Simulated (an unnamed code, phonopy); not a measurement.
# Calculated records

## How LiF (Griceite, Fm-3m) expands on warming

Symmetry: Fm-3m, No. 225, cubic system. The conventional cell has a = 3.909 Å, b = 3.909 Å, c = 3.909 Å, α = 90.00°, β = 90.00°, γ = 90.00°. Li has 6 F at 1.95 Å nearest. Nearest to F lie 6 Li at 1.95 Å. Farther neighbours and most contacts between anions are not listed.

```
Li F
1.0
     0.00000    1.95445    1.95445
     1.95445    0.00000    1.95445
     1.95445    1.95445    0.00000
Li F
1 1
Cartesian
  0.0000 0.0000 0.0000
  1.9545 1.9545 1.9545
```

* method: DFT LDA, scalar-relativistic, plane waves, PAW
* program: the unnamed code and phonopy 4.10.0
* settings of one run: cutoff 487.2 eV, 12×12×12 k-mesh, fixed occupations, highest temperature 800 K, menu sort converge, 4×4×4 q-mesh
* cost: 9 runs, 16 min in all on 4 threads of Arm Neoverse V2, shared host (the runs of this entry)
* notes: The program’s warnings: thermal expansion settings.
* settings of these figures: LDA, 487.2 eV, k 12×12×12, q 4×4×4
* volume expansion coefficient at 298 K: 106.5 1e-6/K
* C_P at 298 K: 21.35 J/mol-atom/K
* entropy at 298 K: 17.82 J/mol-atom/K
* isothermal bulk modulus at 298 K: 72.10 GPa
* Grüneisen parameter at 298 K: 1.781
* volume at 298 K: 7.782 Å³/atom
* principal linear expansion coefficients at 298 K: 35.51, 35.51, 35.51 1e-6/K

Near room temperature LiF (Griceite) expands by 107 × 10⁻⁶/K in volume by LDA, with C_P = 21.4 J/(mol K) per mole of atoms and B_T = 72.1 GPa. Between 298.15 and 800 K the bulk modulus falls by 61 % and the Grüneisen parameter grows; in this range the quasi-harmonic approximation, which lacks anharmonicity at fixed volume, tends to overshoot.

[Logs are printed without paths, hosts, clocks, repeated set-up lines and the standing remarks that a program may print on its own settings, such as how far it seeks lower states.]

[Hosts, paths, dates, database ids (printed as entryN), source tags and the programs' standing remarks are cut or masked in the printed files.]

[A step with changed settings may run another functional than the one named; its input shows which.]
